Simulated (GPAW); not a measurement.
## O K ELNES/XANES of VPbO3 (Pm-3m) from DFT

Aim: the near-edge shape at the O K edge of VPbO3 (Pm-3m), and what the core hole does to it.

Calculated with GPAW 26.7.0; X-ray absorption from dipole matrix elements to empty bands, plane-wave PAW LDA+U, without spin-orbit coupling.

Most raw output is cut from this account.

## Step 1: The starting structure

It takes space group Pm-3m (No. 221, cubic). The conventional cell has a = 3.933 Å, b = 3.933 Å, c = 3.933 Å, α = 90.00°, β = 90.00°, γ = 90.00°. Pb has 12 O at 2.78 Å nearest. V has 6 O at 1.97 Å nearest. Nearest to O lie 2 V at 1.97 Å and 4 Pb at 2.78 Å. Farther neighbours and most contacts between anions are not listed.

Structure file:

```cif
data_structure
_symmetry_space_group_name_H-M 'Pm-3m'
_symmetry_Int_Tables_number 221
_cell_length_a 3.9326
_cell_length_b 3.9326
_cell_length_c 3.9326
_cell_angle_alpha 90.000
_cell_angle_beta 90.000
_cell_angle_gamma 90.000
_cell_volume 60.82
loop_
_atom_site_label
_atom_site_type_symbol
_atom_site_symmetry_multiplicity
_atom_site_Wyckoff_symbol
_atom_site_fract_x
_atom_site_fract_y
_atom_site_fract_z
_atom_site_occupancy
Pb1 Pb 1 a 0.00000 0.00000 0.00000 1
V1 V 1 b 0.50000 0.50000 0.50000 1
O1 O 3 c 0.50000 0.00000 0.50000 1
```

## Step 2: The field without a hole

The ground state comes first: it tells whether the system has a gap, which decides how the excited electron is treated.

File scf.py:

```python
import numpy as np
from ase import Atoms
from ase.parallel import parprint, paropen
from gpaw import GPAW, PW, FermiDirac, Mixer, MixerDif, setup_paths
from gpaw.test import gen
setup_paths.insert(0, '.')
gen('O', name='nch1s', xcname='LDA', corehole=(1, 0, 0), write_xml=True)
from gpaw.mpi import world
world.barrier()

atoms = Atoms('PbVO3',
    cell=[[3.932572, 0, 0],
     [0, 3.932572, 0],
     [0, 0, 3.932572]],
    scaled_positions=[[0, 0, 0],
     [0.5, 0.5, 0.5],
     [0.5, 0, 0.5],
     [0.5, 0.5, 0],
     [0, 0.5, 0.5]],
    magmoms=[0.0, 2.0, 0.0, 0.0, 0.0],
    pbc=True)
atoms.calc = calc = GPAW(legacy_gpaw=True, mode=PW(500), xc='LDA', setups={'V': ':d,3.3', 2: 'nch1s'},
    kpts={'size': (6, 6, 6), 'gamma': True}, occupations=FermiDirac(0.05),
    charge=0, mixer=MixerDif(0.05, 8, 50), maxiter=150,
    convergence={'density': 0.0001}, txt='scf.txt')
energy = atoms.get_potential_energy() + calc.get_reference_energy()
ef = calc.get_fermi_level()
out = dict(energy=energy, fermi=ef, forces=atoms.get_forces().tolist(), magmoms=atoms.get_magnetic_moments().tolist())
parprint(f'all-electron energy {energy:.4f} eV, Fermi level {ef:.4f} eV')
ev = np.array([[calc.get_eigenvalues(k, s) for k in range(len(calc.get_ibz_k_points()))] for s in range(calc.get_number_of_spins())])
out['homo'], out['lumo'], out['counts'] = ev[ev < ef].max(), ev[ev > ef].min(), sorted(set((ev < ef).sum((0, 2)).tolist()))
out['filled'] = (ev[:, 0] < ef).sum(1).tolist()
import json
with paropen('out.json', 'w') as f:
    json.dump(out, f)
```

On the command line:

```
$ OMP_NUM_THREADS=1 mpirun -n 4 gpaw python scf.py
```

Elapsed: 32 s, on 4 MPI ranks of Arm Neoverse V2, shared host; peak memory 0.25 GiB.

The mesh shows no gap, so the system is treated as a metal and the core electron is put at the Fermi level (neutral cell).

Site moments (μB): -0.01, 1.19, -0.06, -0.06, -0.06.

## Step 3: Spectrum without a core hole, O atom 3

This cheap baseline ignores the attraction of the hole: it shows the absorber's empty states as they are in the ground state. The data set with a hole of occupation 0 only carries the core orbital.

The absorber has 2 V at 1.97 Å (linear, site symmetry 4/mmm).

File xas.py:

```python
import numpy as np
from ase import Atoms
from ase.parallel import parprint, paropen
from gpaw import GPAW, PW, FermiDirac, Mixer, MixerDif, setup_paths
from gpaw.test import gen
setup_paths.insert(0, '.')
gen('O', name='nch1s', xcname='LDA', corehole=(1, 0, 0), write_xml=True)
from gpaw.mpi import world
world.barrier()

atoms = Atoms('PbVO3',
    cell=[[3.932572, 0, 0],
     [0, 3.932572, 0],
     [0, 0, 3.932572]],
    scaled_positions=[[0, 0, 0],
     [0.5, 0.5, 0.5],
     [0.5, 0, 0.5],
     [0.5, 0.5, 0],
     [0, 0.5, 0.5]],
    magmoms=[0.0, 2.0, 0.0, 0.0, 0.0],
    pbc=True)
atoms.calc = calc = GPAW(legacy_gpaw=True, mode=PW(500), xc='LDA', setups={'V': ':d,3.3', 2: 'nch1s'},
    kpts={'size': (9, 9, 9), 'gamma': True}, occupations=FermiDirac(0.1),
    charge=0, mixer=MixerDif(0.05, 8, 50), maxiter=150,
    convergence={'density': 0.0001}, txt='scf.txt')
energy = atoms.get_potential_energy() + calc.get_reference_energy()
ef = calc.get_fermi_level()
out = dict(energy=energy, fermi=ef, forces=atoms.get_forces().tolist(), magmoms=atoms.get_magnetic_moments().tolist())
parprint(f'all-electron energy {energy:.4f} eV, Fermi level {ef:.4f} eV')
ev = np.array([[calc.get_eigenvalues(k, s) for k in range(len(calc.get_ibz_k_points()))] for s in range(calc.get_number_of_spins())])
out['homo'], out['lumo'], out['counts'] = ev[ev < ef].max(), ev[ev > ef].min(), sorted(set((ev < ef).sum((0, 2)).tolist()))
out['filled'] = (ev[:, 0] < ef).sum(1).tolist()

from ase.units import Ha
from gpaw.xas import dipole_matrix_elements
nb = int(calc.get_number_of_electrons() / 2) + 44
top, nb = nb, nb + 8 + nb // 12
nscf = calc.fixed_density(kpts={'size': (5, 5, 5), 'gamma': True}, nbands=nb,
    convergence={'bands': top, 'eigenstates': 1e-5}, maxiter=60, txt='nscf.txt')
cell = atoms.cell.array
ops = [cell.T @ U.T @ np.linalg.inv(cell.T) for U in nscf.wfs.kd.symmetry.op_scc]
E = np.arange(-25, 34, 0.1)
fwhm = np.interp(E, [4, 25], [0.9, 3.5])
Y, X, zero, highest = 0, 0, 1e9, 1e9
for spin in range(nscf.get_number_of_spins()):
    wfs = nscf.wfs
    A = dipole_matrix_elements(wfs.setups[2])
    eps = np.zeros((wfs.kd.nibzkpts, nb))
    d = np.zeros((3, A.shape[1], wfs.kd.nibzkpts, nb), complex)
    for kpt in wfs.kpt_u:
        if kpt.s == spin and 2 in kpt.P_ani:
            eps[kpt.k] = kpt.eps_n * Ha
            d[:, :, kpt.k] = (kpt.weight * wfs.nspins / 2) ** 0.5 * np.inner(A, kpt.P_ani[2])
    world.sum(eps)
    world.sum(d)
    T = np.einsum('amkn,bmkn->abkn', d, d.conj()).real
    T = sum(np.einsum('ai,ijkn,bj->abkn', R, T, R) for R in ops) / len(ops)
    empty = eps > ef
    zero, highest = min(zero, eps[empty].min()), min(highest, eps[:, top - 1].min())
    lines = [(eps, T, empty)] if spin == 0 else lines + [(eps, T, empty)]
for eps, T, empty in lines:
    f = np.einsum('aakn->akn', T).reshape(3, -1)
    x = eps.ravel() - zero
    w = np.interp(x, E, fwhm) / 2.35482
    g = np.exp(-0.5 * ((E[:, None] - x) / w) ** 2) / (w * (2 * np.pi) ** 0.5)
    Y = Y + (f * empty.ravel()) @ g.T
    X = X + (f * ~empty.ravel()) @ g.T
out.update(E=E.round(2).tolist(), xas=Y.tolist(), xes=X.tolist(), zero=zero, valid=highest - zero, nk=len(eps), nb=nb)
for i in range(0, len(E), 10):
    parprint(f'{E[i]:7.2f}', *(f'{v:10.3e}' for v in Y[:, i]))
import json
with paropen('out.json', 'w') as f:
    json.dump(out, f)
```

On the command line:

```
$ OMP_NUM_THREADS=1 mpirun -n 4 gpaw python xas.py
```

Elapsed: 67 s, on 4 MPI ranks; peak memory 0.33 GiB; 4.4 min of CPU time.

The O K spectrum, O atom 3, no core hole (energy from the lowest empty level; intensity scaled to a mean of 1 over the first 20 eV):

| E (eV) | intensity |
| --- | --- |
| -2.0 | 0.00 |
| -1.5 | 0.00 |
| -1.0 | 0.01 |
| -0.5 | 0.15 |
| 0.0 | 0.85 |
| 0.5 | 1.19 |
| 1.0 | 0.48 |
| 1.5 | 0.29 |
| 2.0 | 0.64 |
| 2.5 | 1.22 |
| 3.0 | 1.35 |
| 3.5 | 1.48 |
| 4.0 | 2.26 |
| 4.5 | 2.90 |
| 5.0 | 3.03 |
| 5.5 | 1.99 |
| 6.0 | 0.80 |
| 6.5 | 0.21 |
| 7.0 | 0.03 |
| 7.5 | 0.00 |
| 8.0 | 0.00 |
| 8.5 | 0.01 |
| 9.0 | 0.03 |
| 9.5 | 0.08 |
| 10.0 | 0.18 |
| 10.5 | 0.36 |
| 11.0 | 0.62 |
| 11.5 | 0.94 |
| 12.0 | 1.27 |
| 12.5 | 1.55 |
| 13.0 | 1.73 |
| 13.5 | 1.74 |
| 14.0 | 1.56 |
| 14.5 | 1.28 |
| 15.0 | 1.03 |
| 15.5 | 0.88 |
| 16.0 | 0.81 |
| 16.5 | 0.79 |
| 17.0 | 0.80 |
| 17.5 | 0.88 |
| 18.0 | 0.99 |
| 18.5 | 1.12 |
| 19.0 | 1.19 |
| 19.5 | 1.19 |
| 20.0 | 1.11 |
| 20.5 | 0.97 |
| 21.0 | 0.82 |
| 21.5 | 0.69 |
| 22.0 | 0.58 |
| 22.5 | 0.50 |
| 23.0 | 0.44 |
| 23.5 | 0.40 |
| 24.0 | 0.38 |
| 24.5 | 0.37 |
| 25.0 | 0.38 |
| 25.5 | 0.39 |
| 26.0 | 0.41 |
| 26.5 | 0.43 |
| 27.0 | 0.44 |
| 27.5 | 0.45 |
| 28.0 | 0.45 |
| 28.5 | 0.45 |
| 29.0 | 0.44 |
| 29.5 | 0.43 |
| 30.0 | 0.44 |
| 30.5 | 0.45 |
| 31.0 | 0.47 |
| 31.5 | 0.50 |
| 32.0 | 0.54 |

Main maxima below 24 eV (height): 0.4 eV (1.25), 2.8 eV (1.38), 4.8 eV (3.11), 13.3 eV (1.76) and 19.2 eV (1.20). A K edge sees empty p states; the first features are O p mixed into the empty d states of the V neighbours, and the broad ones above probably into the cations' higher empty bands.

The same matrix elements for filled bands give the O K emission of O atom 3 (ground-state approximation; energy from the lowest empty level, largest value 1):

| E (eV) | emission |
| --- | --- |
| -24.00 | 0.00 |
| -23.25 | 0.00 |
| -22.50 | 0.00 |
| -21.75 | 0.00 |
| -21.00 | 0.00 |
| -20.25 | 0.00 |
| -19.50 | 0.00 |
| -18.75 | 0.00 |
| -18.00 | 0.00 |
| -17.25 | 0.00 |
| -16.50 | 0.00 |
| -15.75 | 0.00 |
| -15.00 | 0.00 |
| -14.25 | 0.00 |
| -13.50 | 0.00 |
| -12.75 | 0.00 |
| -12.00 | 0.00 |
| -11.25 | 0.00 |
| -10.50 | 0.00 |
| -9.75 | 0.00 |
| -9.00 | 0.03 |
| -8.25 | 0.05 |
| -7.50 | 0.01 |
| -6.75 | 0.05 |
| -6.00 | 0.37 |
| -5.25 | 0.66 |
| -4.50 | 0.61 |
| -3.75 | 0.46 |
| -3.00 | 0.62 |
| -2.25 | 1.00 |
| -1.50 | 0.47 |
| -0.75 | 0.08 |
| 0.00 | 0.03 |
| 0.75 | 0.00 |
| 1.50 | 0.00 |
| 2.25 | 0.00 |
| 3.00 | 0.00 |

Emission maxima: -5.2 eV (0.66) and -2.2 eV (1.00).

## Step 4: Reference energy of the supercell

The photon energy needs a difference of total energies, so the cell and mesh of the coming hole run are first run without a hole.

Edit scf.py of step 2 so:

```diff
@@ -10,15 +10,30 @@
 
-atoms = Atoms('PbVO3',
-    cell=[[3.932572, 0, 0],
-     [0, 3.932572, 0],
-     [0, 0, 3.932572]],
+atoms = Atoms('Pb4V4O12',
+    cell=[[3.932572, 3.932572, 3.932572],
+     [-3.932572, 3.932572, -3.932572],
+     [-3.932572, -3.932572, 3.932572]],
     scaled_positions=[[0, 0, 0],
-     [0.5, 0.5, 0.5],
+     [0, 0.5, 0.5],
      [0.5, 0, 0.5],
      [0.5, 0.5, 0],
-     [0, 0.5, 0.5]],
-    magmoms=[0.0, 2.0, 0.0, 0.0, 0.0],
+     [0.5, 0, 0],
+     [0.5, 0.5, 0.5],
+     [0, 0, 0.5],
+     [0, 0.5, 0],
+     [0.25, 0.75, 0],
+     [0.25, 0.25, 0.5],
+     [0.75, 0.75, 0.5],
+     [0.75, 0.25, 0],
+     [0.25, 0, 0.75],
+     [0.25, 0.5, 0.25],
+     [0.75, 0, 0.25],
+     [0.75, 0.5, 0.75],
+     [0.5, 0.25, 0.25],
+     [0.5, 0.75, 0.75],
+     [0, 0.25, 0.75],
+     [0, 0.75, 0.25]],
+    magmoms=[0.0, 0.0, 0.0, 0.0, 2.0, 2.0, 2.0, 2.0, 0.0, 0.0, 0.0, 0.0, 0.0, 0.0, 0.0, 0.0, 0.0, 0.0, 0.0, 0.0],
     pbc=True)
-atoms.calc = calc = GPAW(legacy_gpaw=True, mode=PW(500), xc='LDA', setups={'V': ':d,3.3', 2: 'nch1s'},
-    kpts={'size': (6, 6, 6), 'gamma': True}, occupations=FermiDirac(0.05),
+atoms.calc = calc = GPAW(legacy_gpaw=True, mode=PW(500), xc='LDA', setups={'V': ':d,3.3', 8: 'nch1s'},
+    kpts={'size': (3, 3, 3), 'gamma': True}, occupations=FermiDirac(0.1),
     charge=0, mixer=MixerDif(0.05, 8, 50), maxiter=150,
```

On the command line:

```
$ OMP_NUM_THREADS=1 mpirun -n 4 gpaw python scf.py
```

The job ended after 7.8 min (4 MPI ranks; peak memory 0.61 GiB; 31 min of CPU time).

Reference energy: -2395437.613 eV with the cores included.

## Step 5: Spectrum with XCH, O atom 3

The holes are 6.8 Å apart. In GPAW the data set carries the hole's charge, so charge=0 means a charged cell and charge=-1 a neutral one. The excited electron is kept in the cell, where it fills the lowest empty states and screens the hole. After the field has converged, empty bands are computed with the density fixed and the dipole matrix elements are summed.

Edit xas.py of step 3 so:

```diff
@@ -6,3 +6,3 @@
 setup_paths.insert(0, '.')
-gen('O', name='nch1s', xcname='LDA', corehole=(1, 0, 0), write_xml=True)
+gen('O', name='fch1s', xcname='LDA', corehole=(1, 0, 1), write_xml=True)
 from gpaw.mpi import world
@@ -10,16 +10,31 @@
 
-atoms = Atoms('PbVO3',
-    cell=[[3.932572, 0, 0],
-     [0, 3.932572, 0],
-     [0, 0, 3.932572]],
+atoms = Atoms('Pb4V4O12',
+    cell=[[3.932572, 3.932572, 3.932572],
+     [-3.932572, 3.932572, -3.932572],
+     [-3.932572, -3.932572, 3.932572]],
     scaled_positions=[[0, 0, 0],
-     [0.5, 0.5, 0.5],
+     [0, 0.5, 0.5],
      [0.5, 0, 0.5],
      [0.5, 0.5, 0],
-     [0, 0.5, 0.5]],
-    magmoms=[0.0, 2.0, 0.0, 0.0, 0.0],
+     [0.5, 0, 0],
+     [0.5, 0.5, 0.5],
+     [0, 0, 0.5],
+     [0, 0.5, 0],
+     [0.25, 0.75, 0],
+     [0.25, 0.25, 0.5],
+     [0.75, 0.75, 0.5],
+     [0.75, 0.25, 0],
+     [0.25, 0, 0.75],
+     [0.25, 0.5, 0.25],
+     [0.75, 0, 0.25],
+     [0.75, 0.5, 0.75],
+     [0.5, 0.25, 0.25],
+     [0.5, 0.75, 0.75],
+     [0, 0.25, 0.75],
+     [0, 0.75, 0.25]],
+    magmoms=[0.0, 0.0, 0.0, 0.0, 2.0, 2.0, 2.0, 2.0, 0.0, 0.0, 0.0, 0.0, 0.0, 0.0, 0.0, 0.0, 0.0, 0.0, 0.0, 0.0],
     pbc=True)
-atoms.calc = calc = GPAW(legacy_gpaw=True, mode=PW(500), xc='LDA', setups={'V': ':d,3.3', 2: 'nch1s'},
-    kpts={'size': (9, 9, 9), 'gamma': True}, occupations=FermiDirac(0.1),
-    charge=0, mixer=MixerDif(0.05, 8, 50), maxiter=150,
+atoms.calc = calc = GPAW(legacy_gpaw=True, mode=PW(500), xc='LDA', setups={'V': ':d,3.3', 8: 'fch1s'},
+    kpts={'size': (3, 3, 3), 'gamma': True}, occupations=FermiDirac(0.1),
+    charge=-1, mixer=MixerDif(0.05, 8, 50), maxiter=150,
     convergence={'density': 0.0001}, txt='scf.txt')
@@ -35,5 +50,5 @@
 from gpaw.xas import dipole_matrix_elements
-nb = int(calc.get_number_of_electrons() / 2) + 44
+nb = int(calc.get_number_of_electrons() / 2) + 167
 top, nb = nb, nb + 8 + nb // 12
-nscf = calc.fixed_density(kpts={'size': (5, 5, 5), 'gamma': True}, nbands=nb,
+nscf = calc.fixed_density(kpts={'size': (4, 4, 4), 'gamma': True}, nbands=nb,
     convergence={'bands': top, 'eigenstates': 1e-5}, maxiter=60, txt='nscf.txt')
@@ -41,3 +56,3 @@
 ops = [cell.T @ U.T @ np.linalg.inv(cell.T) for U in nscf.wfs.kd.symmetry.op_scc]
-E = np.arange(-25, 34, 0.1)
+E = np.arange(-6, 34, 0.1)
 fwhm = np.interp(E, [4, 25], [0.9, 3.5])
@@ -46,3 +61,3 @@
     wfs = nscf.wfs
-    A = dipole_matrix_elements(wfs.setups[2])
+    A = dipole_matrix_elements(wfs.setups[8])
     eps = np.zeros((wfs.kd.nibzkpts, nb))
@@ -50,5 +65,5 @@
     for kpt in wfs.kpt_u:
-        if kpt.s == spin and 2 in kpt.P_ani:
+        if kpt.s == spin and 8 in kpt.P_ani:
             eps[kpt.k] = kpt.eps_n * Ha
-            d[:, :, kpt.k] = (kpt.weight * wfs.nspins / 2) ** 0.5 * np.inner(A, kpt.P_ani[2])
+            d[:, :, kpt.k] = (kpt.weight * wfs.nspins / 2) ** 0.5 * np.inner(A, kpt.P_ani[8])
     world.sum(eps)
```

On the command line:

```
$ OMP_NUM_THREADS=1 mpirun -n 4 gpaw python xas.py
```

It took 17 min on 4 MPI ranks; peak memory 1.1 GiB; 68 min of CPU time.

The O K spectrum, O atom 3, excited-electron core hole (neutral cell) (energy from the lowest empty level; intensity scaled to a mean of 1 over the first 20 eV):

| E (eV) | intensity |
| --- | --- |
| -2.0 | 0.00 |
| -1.4 | 0.00 |
| -0.8 | 0.03 |
| -0.2 | 0.28 |
| 0.4 | 0.28 |
| 1.0 | 0.11 |
| 1.6 | 0.18 |
| 2.2 | 0.35 |
| 2.8 | 0.70 |
| 3.4 | 1.57 |
| 4.0 | 2.25 |
| 4.6 | 2.35 |
| 5.2 | 2.22 |
| 5.8 | 1.33 |
| 6.4 | 0.62 |
| 7.0 | 0.17 |
| 7.6 | 0.02 |
| 8.2 | 0.00 |
| 8.8 | 0.01 |
| 9.4 | 0.07 |
| 10.0 | 0.25 |
| 10.6 | 0.68 |
| 11.2 | 1.32 |
| 11.8 | 1.90 |
| 12.4 | 2.08 |
| 13.0 | 1.94 |
| 13.6 | 1.67 |
| 14.2 | 1.39 |
| 14.8 | 1.15 |
| 15.4 | 1.00 |
| 16.0 | 0.94 |
| 16.6 | 0.93 |
| 17.2 | 0.97 |
| 17.8 | 1.07 |
| 18.4 | 1.17 |
| 19.0 | 1.21 |
| 19.6 | 1.16 |
| 20.2 | 1.03 |
| 20.8 | 0.87 |
| 21.4 | 0.71 |
| 22.0 | 0.57 |
| 22.6 | 0.48 |
| 23.2 | 0.43 |
| 23.8 | 0.41 |
| 24.4 | 0.42 |
| 25.0 | 0.45 |
| 25.6 | 0.48 |
| 26.2 | 0.51 |
| 26.8 | 0.54 |
| 27.4 | 0.55 |
| 28.0 | 0.56 |
| 28.6 | 0.56 |
| 29.2 | 0.56 |
| 29.8 | 0.57 |
| 30.4 | 0.60 |
| 31.0 | 0.66 |
| 31.6 | 0.73 |

Main maxima below 24 eV (height): 0.1 eV (0.37), 4.9 eV (2.40), 12.4 eV (2.08) and 19.0 eV (1.21). 

The total-energy difference is 523.62 eV.

## Step 6: What the core hole does

Both curves are counted from their own zero, so only the shift of weight within the empty states shows.

| E (eV) | no hole | XCH |
| --- | --- | --- |
| -2.0 | 0.00 | 0.00 |
| -1.0 | 0.01 | 0.01 |
| 0.0 | 0.85 | 0.36 |
| 1.0 | 0.48 | 0.11 |
| 2.0 | 0.64 | 0.28 |
| 3.0 | 1.35 | 0.93 |
| 4.0 | 2.26 | 2.25 |
| 5.0 | 3.03 | 2.37 |
| 6.0 | 0.80 | 1.06 |
| 7.0 | 0.03 | 0.17 |
| 8.0 | 0.00 | 0.00 |
| 9.0 | 0.03 | 0.02 |
| 10.0 | 0.18 | 0.25 |
| 11.0 | 0.62 | 1.10 |
| 12.0 | 1.27 | 2.01 |
| 13.0 | 1.73 | 1.94 |
| 14.0 | 1.56 | 1.48 |
| 15.0 | 1.03 | 1.09 |
| 16.0 | 0.81 | 0.94 |
| 17.0 | 0.80 | 0.95 |
| 18.0 | 0.99 | 1.11 |
| 19.0 | 1.19 | 1.21 |
| 20.0 | 1.11 | 1.08 |
| 21.0 | 0.82 | 0.82 |
| 22.0 | 0.58 | 0.57 |
| 23.0 | 0.44 | 0.44 |
| 24.0 | 0.38 | 0.41 |
| 25.0 | 0.38 | 0.45 |
| 26.0 | 0.41 | 0.50 |
| 27.0 | 0.44 | 0.54 |
| 28.0 | 0.45 | 0.56 |
| 29.0 | 0.44 | 0.56 |
| 30.0 | 0.44 | 0.58 |
| 31.0 | 0.47 | 0.66 |
| 32.0 | 0.54 | 0.77 |

With each curve scaled to its own mean, the area from −2 to 6 eV with the hole is 6.9 against 9.2, and the centre of weight from −1 to 20 eV moves by +1.1 eV (first and strongest maxima below 20 eV: 0.4 eV (1.25), 2.8 eV (1.38), 4.8 eV (3.11) and 13.3 eV (1.76) without the hole, 0.1 eV (0.37), 4.9 eV (2.40), 12.4 eV (2.08) and 19.0 eV (1.21) with it): the near-edge weight falls against the higher-lying part.

## Step 7: Summary of results

```
absorber and edge                                    : O K, atom 3 of the ground-state input (counted from 1)
surroundings                                         : 2 V at 1.97 Å (linear, site symmetry 4/mmm)
highest intensity below 16 eV                        : 4.9 eV above the zero, height 2.40
photon energy of the zero (spin-polarised hole, raw) : 523.6 eV (LDA puts this hole about 4 eV below PBE, itself good to a few eV)
```

**Reading.** The O K edge of atom 3, with 2 V at 1.97 Å (linear, site symmetry 4/mmm), has its highest intensity of the first 16 eV at 4.9 eV above the zero, near 529 eV in photon energy (LDA puts this hole about 4 eV below PBE, itself good to a few eV), 2.4 times the mean level of the first 20 eV (Gaussian full width 0.9 eV up to 4 eV, rising linearly to 3.5 eV at 25 eV). With each curve scaled to its own mean, the area from −2 to 6 eV with the hole is 6.9 against 9.2, and the centre of weight from −1 to 20 eV moves by +1.1 eV (first and strongest maxima below 20 eV: 0.4 eV (1.25), 2.8 eV (1.38), 4.8 eV (3.11) and 13.3 eV (1.76) without the hole, 0.1 eV (0.37), 4.9 eV (2.40), 12.4 eV (2.08) and 19.0 eV (1.21) with it): the near-edge weight falls against the higher-lying part. 1 further run of this session is left out of this account as redundant. The hole lies in one spin channel, while the script sums the empty states of both and takes the lower zero; where the two channels are split, this blurs and shifts the curve. The unit cell's mesh shows no gap over 0.35 eV. That is right for a metallic compound; for a small-gap or correlated insulator it would be the fault of the functional or of the assumed magnetic order, and the hole would be screened too well. The spins start ferromagnetically in a simple order, which needn't be the measured one; gap and edge can depend on it. The mesh is coarse (0.28 Å⁻¹ between points), so small maxima may be mesh ripples. Lifetime broadening is put in by hand, and intensities beyond about 20 eV depend on it and on the partial waves; weight that the partial waves miss at high energy is lost. The structure is a computed Materials Project entry and may be a hypothetical form.

[Logs are printed without paths, hosts, clocks, repeated set-up lines and the standing remarks that a program may print on its own settings, such as how far it seeks lower states.]

[Hosts, paths, dates, database ids (printed as entryN), source tags and the programs' standing remarks are cut or masked in the printed files.]

[Lists of maxima count a maximum above −3 eV only where it reaches 4 % of the highest in the window and stands out from its surroundings by 2 % of it (1.5 % where it reaches 55 %); shoulders and weaker maxima are passed over, and of the rest the first, up to two pre-edge ones and the few strongest are named.]
